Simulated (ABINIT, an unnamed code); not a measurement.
# AlHO2 (Pnnm): G0W0 on several meshes in ABINIT, part 2 of 2

Wanted: mesh dependence and cost of G0W0 for AlHO2 (Pnnm).

ABINIT 10.8.3; LDA and many-body steps on it, plane waves. Known limits of the many-body steps: not at the basis limit; coarse k mesh.

So far. Step 4 (2×2×4): The gap on the mesh goes from 5.90 eV to 8.31 eV, a correction of +2.41 eV. Step 5 (Empty states on the mesh, 2×2×2 mesh, 57 bands): On this mesh the gap is 5.900 eV.

### 7. 2×2×2

This step: G0W0 on LDA, plane waves, norm-conserving pseudopotentials.

run.abi

```
acell 3*1.0 Angstrom
rprim 
  4.186247000000 0.000000000000 0.000000000000
  0.000000000000 4.734166000000 0.000000000000
  0.000000000000 0.000000000000 2.862746000000
ntypat 3
znucl 13 1 8
natom 8
typat 1 1 2 2 3 3 3 3
xred 
  0.500000000000 0.500000000000 0.500000000000
  0.000000000000 -0.000000000000 0.000000000000
  0.500000000000 -0.000000000000 0.500000000000
  0.000000000000 0.500000000000 0.000000000000
  0.739083000000 0.145168000000 0.500000000000
  0.260917000000 0.854832000000 0.500000000000
  0.760917000000 0.645168000000 0.000000000000
  0.239083000000 0.354832000000 0.000000000000
pp_dirpath "pseudos"
pseudos "Al.upf, H.upf, O.upf"
ecut 36
ngkpt 2 2 2
nshiftk 1
shiftk 0 0 0
kptopt 1
chksymbreak 0
istwfk *1
occopt 1
irdwfk 1
optdriver 4
nband 53
gwcalctyp 0
ecutsigx 36
symsigma 1
nkptgw 1
kptgw 
  0.0000000000 0.0000000000 0.0000000000
bdgw 
  15 18
ecuteps 4.2
irdscr 1
ppmodel 1
indata_prefix "in"
outdata_prefix "out"
tmpdata_prefix "tmp"
```

Run with:

```sh
OMP_NUM_THREADS=1 mpirun -n 4 abinit run.abi > log
```

Numbers of over 12 decimals in the logs are rounded to 6 here.

The program printed:

```text
.Version 10.8.3 of ABINIT. v10.8.2 released Aug 2026.

 Symmetries : space group Pn n m (# 58); Bravais oP (primitive ortho.)
[... echo of the input left out ...]
== DATASET  1 ==================================================================
-   mpi_nproc: 4, omp_nthreads: 1 (-1 if OMP is not activated)

--- !DatasetInfo
iteration_state: {dtset: 1, }
dimensions: {natom: 8, nkpt: 8, mband: 53, nsppol: 1, nspinor: 1, nspden: 1, mpw: 3976, }
cutoff_energies: {ecut:  36.0, pawecutdg:  -1.0, }
electrons: {nelect:   3.20000000E+01, charge:   0.00000000E+00, occopt:   1.00000000E+00, tsmear:   1.00000000E-02, }

 SIGMA: Calculation of the GW corrections

 Based on a program developped by R.W. Godby, V. Olevano, G. Onida, and L. Reining.
 Incorporated in ABINIT by V. Olevano, G.-M. Rignanese, and M. Torrent.
.Using double precision arithmetic ; gwpc =  8

[... cell and pseudopotentials left out ...]
--------------------------------------------------------------------------------

 ==== K-mesh for the wavefunctions ====
 Number of points in the irreducible wedge :     8
[... list of points left out ...]
 Together with  8 symmetry operations and time-reversal symmetry
 yields     8 points in the full Brillouin Zone.

 ==== Q-mesh for screening function ====
 Number of points in the irreducible wedge :     8
[... list of points left out ...]
 Together with  8 symmetry operations and time-reversal symmetry
 yields     8 points in the full Brillouin Zone.

 vcoul_init : cutoff-mode = AUXILIARY_FUNCTION
 q-points for optical limit:   1
     1)      0.000010    0.000020    0.000030
 setmesh: FFT mesh size selected  =    48x   54x   32
          total number of points  =        82944

 Number of electrons calculated from density =   32.0000; Expected =   32.0000
[...]
number of k-points in IBZ                           8
 number of q-points in IBZ                           8
 number of symmetry operations                       8
 number of k-points in BZ                            8
 number of q-points in BZ                            8
 number of frequencies for dSigma/dE                 9
 frequency step for dSigma/dE [eV]                0.25
 number of omega for Sigma on real axis              0
 max omega for Sigma on real axis  [eV]           0.00
 zcut for avoiding poles [eV]                     0.10

 EPSILON^-1 parameters (SCR file):
 dimension of the eps^-1 matrix on file            163
 dimension of the eps^-1 matrix used               163
 number of plane-waves for wavefunctions          3947
 number of bands                                    53
 number of q-points in IBZ                           8
 number of frequencies                               2
 number of real frequencies                          1
 number of imag frequencies                          1

 matrix elements of self-energy operator (all in [eV])

 Perturbative Calculation

--- !SelfEnergy_ee
iteration_state: {dtset: 1, }
kpoint     : [   0.000,    0.000,    0.000, ]
spin       : 1
KS_gap     :    5.900
QP_gap     :    8.029
Delta_QP_KS:    2.129
data: !SigmaeeData |
     Band     E0 <VxcDFT>   SigX SigC(E0)      Z dSigC/dE  Sig(E)    E-E0       E
       15   4.397 -20.454 -25.321   4.506   0.820  -0.219 -20.751  -0.297   4.101
       16   4.444 -20.703 -25.456   4.435   0.822  -0.217 -20.964  -0.261   4.183
       17  10.344 -14.115  -8.752  -3.178   0.855  -0.170 -12.247   1.868  12.212
       18  13.181 -10.198  -4.222  -3.576   0.870  -0.150  -8.112   2.087  15.268

== END DATASET(S) ==============================================================
================================================================================

 -outvars: echo values of variables after computation  --------
           etotal      0.0000000000E+00
            nband          53
             nkpt           8
          spgroup          58
 [... the other variables as echoed above ...]

 Calculation completed.
```

Numbers from this step:

| Quantity | Value |
| --- | --- |
| G0W0 gap on the points computed | 8.029 eV |
| starting gap on the mesh | 5.900 eV |
| k of the valence top | 0, 0, 0 |
| k of the conduction bottom | 0, 0, 0 |
| Z at the valence top | 0.822 |
| Z at the conduction bottom | 0.855 |
| least direct G0W0 gap on the computed points | 8.029 eV |

Against G0W0 in ABINIT (2×2×4 mesh, 53 bands, screening to 114.3 eV, Godby-Needs plasmon pole), the gap moves by −0.278 eV.

### 8. Empty states on the mesh, 4×4×4 mesh, 57 bands

This step: DFT, LDA, plane waves, norm-conserving pseudopotentials.

Edit run.abi of step 7 so:

```diff
@@ -21,3 +21,3 @@
 ecut 36
-ngkpt 2 2 2
+ngkpt 4 4 4
 nshiftk 1
@@ -26,18 +26,10 @@
 chksymbreak 0
+iscf -2
+irdden 1
 istwfk *1
-occopt 1
-irdwfk 1
-optdriver 4
-nband 53
-gwcalctyp 0
-ecutsigx 36
-symsigma 1
-nkptgw 1
-kptgw 
-  0.0000000000 0.0000000000 0.0000000000
-bdgw 
-  15 18
-ecuteps 4.2
-irdscr 1
-ppmodel 1
+nband 57
+nbdbuf 4
+tolwfr 1e-09
+nstep 60
+prtvol 0
 indata_prefix "in"
```

The program printed:

```text
.Version 10.8.3 of ABINIT. v10.8.2 released Aug 2026.

 Symmetries : space group Pn n m (# 58); Bravais oP (primitive ortho.)
[... echo of the input left out ...]
== DATASET  1 ==================================================================
-   mpi_nproc: 4, omp_nthreads: 1 (-1 if OMP is not activated)

--- !DatasetInfo
iteration_state: {dtset: 1, }
dimensions: {natom: 8, nkpt: 27, mband: 57, nsppol: 1, nspinor: 1, nspden: 1, mpw: 3976, }
cutoff_energies: {ecut:  36.0, pawecutdg:  -1.0, }
[...]
1.13214    1.13409    1.20325    1.22769    1.28663    1.31245    1.37507    1.39102
   1.42364    1.45137    1.48635    1.59048    1.59859    1.60796    1.60924    1.63438
   1.64172
 prteigrs : prtvol=0 or 1, do not print more k-points.

== END DATASET(S) ==============================================================
================================================================================

 -outvars: echo values of variables after computation  --------
            nband          57
             nkpt          27
          spgroup          58
 [... the other variables as echoed above ...]

 Calculation completed.
```

Numbers from this step:

* gap: 5.900 eV
* k of the valence top: 0, 0, 0
* k of the conduction bottom: 0, 0, 0
* least direct gap: 5.900 eV
* k points computed: 27
* lowest point of the top converged band, above the valence top: 36.80 eV

On this mesh the gap is 5.900 eV.

### 9. Screening, 4×4×4 mesh, 53 bands, screening to 114.3 eV

This step: RPA screening on LDA, plane waves, norm-conserving pseudopotentials.

Edit run.abi of step 8 so:

```diff
@@ -26,10 +26,11 @@
 chksymbreak 0
-iscf -2
-irdden 1
 istwfk *1
-nband 57
-nbdbuf 4
-tolwfr 1e-09
-nstep 60
-prtvol 0
+occopt 1
+irdwfk 1
+optdriver 3
+nband 53
+ecuteps 4.2
+inclvkb 2
+awtr 1
+symchi 1
 indata_prefix "in"
```

The program printed:

```text
.Version 10.8.3 of ABINIT. v10.8.2 released Aug 2026.

 Symmetries : space group Pn n m (# 58); Bravais oP (primitive ortho.)
[... echo of the input left out ...]
== DATASET  1 ==================================================================
-   mpi_nproc: 4, omp_nthreads: 1 (-1 if OMP is not activated)

--- !DatasetInfo
iteration_state: {dtset: 1, }
dimensions: {natom: 8, nkpt: 27, mband: 53, nsppol: 1, nspinor: 1, nspden: 1, mpw: 3976, }
cutoff_energies: {ecut:  36.0, pawecutdg:  -1.0, }
[...]
--------------------------------------------------------------------------------
[... chi0 elements left out ...]
 For q-point:  0.000010 0.000020 0.000030
  dielectric constant =   3.0528
  dielectric constant without local fields =   3.2585

  Average fulfillment of the sum rule on Im[epsilon] for q-point    1 :     38.94  [%]
[... wings left out ...]
  q-point number  2        q = ( 0.250000, 0.000000, 0.000000) [r.l.u.]
--------------------------------------------------------------------------------
[... chi0 elements left out ...]
  Average fulfillment of the sum rule on Im[epsilon] for q-point    2 :     58.71  [%]

 [... 25 further q-points ...]
```

Numbers from this step:

* ε∞ with local fields, on this mesh, along the program's q direction: 3.053
* the same without local fields: 3.259
* plasma frequency: 27.89 eV
* plane waves in the screening matrix: 163

### 10. 4×4×4

This step: G0W0 on LDA, plane waves, norm-conserving pseudopotentials.

Edit run.abi of step 9 so:

```diff
@@ -29,8 +29,15 @@
 irdwfk 1
-optdriver 3
+optdriver 4
 nband 53
+gwcalctyp 0
+ecutsigx 36
+symsigma 1
+nkptgw 1
+kptgw 
+  0.0000000000 0.0000000000 0.0000000000
+bdgw 
+  15 18
 ecuteps 4.2
-inclvkb 2
-awtr 1
-symchi 1
+irdscr 1
+ppmodel 1
 indata_prefix "in"
```

The program printed:

```text
.Version 10.8.3 of ABINIT. v10.8.2 released Aug 2026.

 Symmetries : space group Pn n m (# 58); Bravais oP (primitive ortho.)
[... echo of the input left out ...]
== DATASET  1 ==================================================================
-   mpi_nproc: 4, omp_nthreads: 1 (-1 if OMP is not activated)

--- !DatasetInfo
iteration_state: {dtset: 1, }
dimensions: {natom: 8, nkpt: 27, mband: 53, nsppol: 1, nspinor: 1, nspden: 1, mpw: 3976, }
cutoff_energies: {ecut:  36.0, pawecutdg:  -1.0, }
[...]
16   4.444 -20.694 -25.987   4.494   0.819  -0.221 -21.349  -0.655   3.789
       17  10.344 -14.137  -9.060  -3.070   0.855  -0.170 -12.422   1.715  12.059
       18  13.181 -10.276  -4.621  -3.451   0.870  -0.149  -8.358   1.918  15.099

== END DATASET(S) ==============================================================
================================================================================

 -outvars: echo values of variables after computation  --------
           etotal      0.0000000000E+00
            nband          53
             nkpt          27
          spgroup          58
 [... the other variables as echoed above ...]

 Calculation completed.
```

This step gave:

```yaml
g0w0_gap_on_the_points_computed: 8.27 eV
starting_gap_on_the_mesh: 5.900 eV
k_of_the_valence_top: 0, 0, 0
k_of_the_conduction_bottom: 0, 0, 0
least_direct_g0w0_gap_on_the_computed_points: 8.27 eV
```

Against G0W0 in ABINIT (2×2×4 mesh, 53 bands, screening to 114.3 eV, Godby-Needs plasmon pole), the gap moves by −0.037 eV.

### 11. Side by side

| run | mesh | bands | screening cutoff (eV) | DFT gap (eV) | gap on the mesh (eV) | direct (eV) | ε∞ used |
| --- | --- | --- | --- | --- | --- | --- | --- |
| 2×2×4 | 2×2×4 | 53 | 114.3 | 5.900 | 8.307 | 8.307 | 3.06 |
| 2×2×2 | 2×2×2 | 53 | 114.3 | 5.900 | 8.029 | 8.029 | 3.62 |
| 4×4×4 | 4×4×4 | 53 | 114.3 | 5.900 | 8.270 | 8.270 | 3.05 |

### 12. Outcome

| Property | Result |
| --- | --- |
| 2×2×4 | 8.307 eV |
| 2×2×2 | 8.029 eV |
| 4×4×4 | 8.270 eV |
| known limits | not at the basis limit; coarse k mesh |

**Reading.** 2×2×2: −0.278 eV against 2×2×4. 4×4×4: −0.037 eV against 2×2×4. Bands and cutoff are finite, so the gap is not at the basis limit. The miss can reach some tenths of an eV and take either sign; the mesh is an error of its own. In the G0W0 runs levels were corrected at 1 k point alone, so a gap called «on the mesh» is the least over those, and an edge elsewhere would be missed. The 2×2×4 mesh is coarse for this cell, which bears on the long-range parts of exchange and screening.

[Paths, hosts, dates, memory and timing lines, banners, echoed tables and standing remarks are left out of the program output.]

[Logs are printed without paths, hosts, clocks, repeated set-up lines and the standing remarks that a program may print on its own settings, such as how far it seeks lower states.]

[Runs of the session that timed out or met a known fault of the program may be left out.]

[Hosts, paths, dates, database ids (printed as entryN), source tags and the programs' standing remarks are cut or masked in the printed files.]

[G0W0 gaps are taken among the corrected bands and points alone; a level outside them can change the order at an edge.]

[Where the unnamed code stands beside ABINIT at settings called matched, ABINIT's density can come from a denser mesh and the files from another edition; pairs whose starting gaps differed by over 0.03 eV were left out, so agreement reads better than it is.]
